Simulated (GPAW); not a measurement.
CsGeCl3 (R3m), treated twice.

The structure is trigonal, space group R3m (No. 160). Conventional cell: a = 7.694 Å, b = 7.694 Å, c = 9.535 Å, α = 90.00°, β = 90.00°, γ = 120.00°. Cs has 12 Cl at 3.86 to 3.90 Å nearest. Nearest to Ge lie 3 Cl at 2.37 Å. Nearest to Cl lie 2 Ge at 2.37 to 3.10 Å and 4 Cs at 3.86 to 3.90 Å. Farther neighbours and most contacts between anions are not listed.

```xyz
5
Lattice="3.8468 2.2210 3.1783 -3.8468 2.2210 3.1783 0.0000 -4.4419 3.1783" Properties=species:S:1:pos:R:3 pbc="T T T"
Cs    0.0000    0.0000    9.5197
Ge    0.0000    0.0000    4.9156
Cl    0.0000   -2.0074    6.1725
Cl   -1.7385    1.0037    6.1725
Cl    1.7385    1.0037    6.1725
```

The cell and positions are those that the Materials Project relaxed with its own functionals (PBE, PBE+U or r2SCAN), kept fixed. Spin-orbit coupling is left out unless a run names it.

The first (GPAW, one-shot HSE06 on LDA, PAW, 4×4×4 mesh, static) moved the gap on the mesh from 1.95 eV to 2.84 eV.

Q: What gap does the second give (GPAW, G0W0 on LDA, PAW, 4×4×4 mesh, 254 bands, screening to 78 eV, Godby-Needs plasmon pole)?

3.31 eV, that is +0.47 eV from the first. The hybrid holds a fixed share of exchange, while G0W0 computes the screening of this system.

These stock PAW sets were not made for GW; the filled d or f shell of Ge lies in the frozen core, which bears on start and correction.

In the G0W0 run levels were corrected at 2 k points alone, so a gap called «on the mesh» is the least over those, and an edge elsewhere would be missed.

Measured cost of this study's runs, whether or not they are used above (GPAW, CsGeCl3, 5 atoms, k-mesh 4×4×4, cutoff 450 eV), all on 8 MPI ranks of Arm Neoverse V1, shared host:

| run | level | bands | screening cutoff | frequencies | wall time |
| --- | --- | --- | --- | --- | --- |
| SCF | LDA | – | – | – | 8.1 s |
| states at fixed density | LDA | 558 | – | – | 1.7 min |
| G0W0 | LDA | 254 | 78 eV | plasmon pole | 3 min |
| hybrid levels | HSE06 on LDA | – | – | – | 4.6 s |

Each time is that of one step. Some steps read the files of earlier runs, which need not all be listed here.

[Paths, hosts, dates, memory and timing lines, banners, echoed tables and standing remarks are left out of the program output.]

[Logs are printed without paths, hosts, clocks, repeated set-up lines and the standing remarks that a program may print on its own settings, such as how far it seeks lower states.]

[Runs of the session that timed out or met a known fault of the program may be left out.]

[Hosts, paths, dates, database ids (printed as entryN), source tags and the programs' standing remarks are cut or masked in the printed files.]
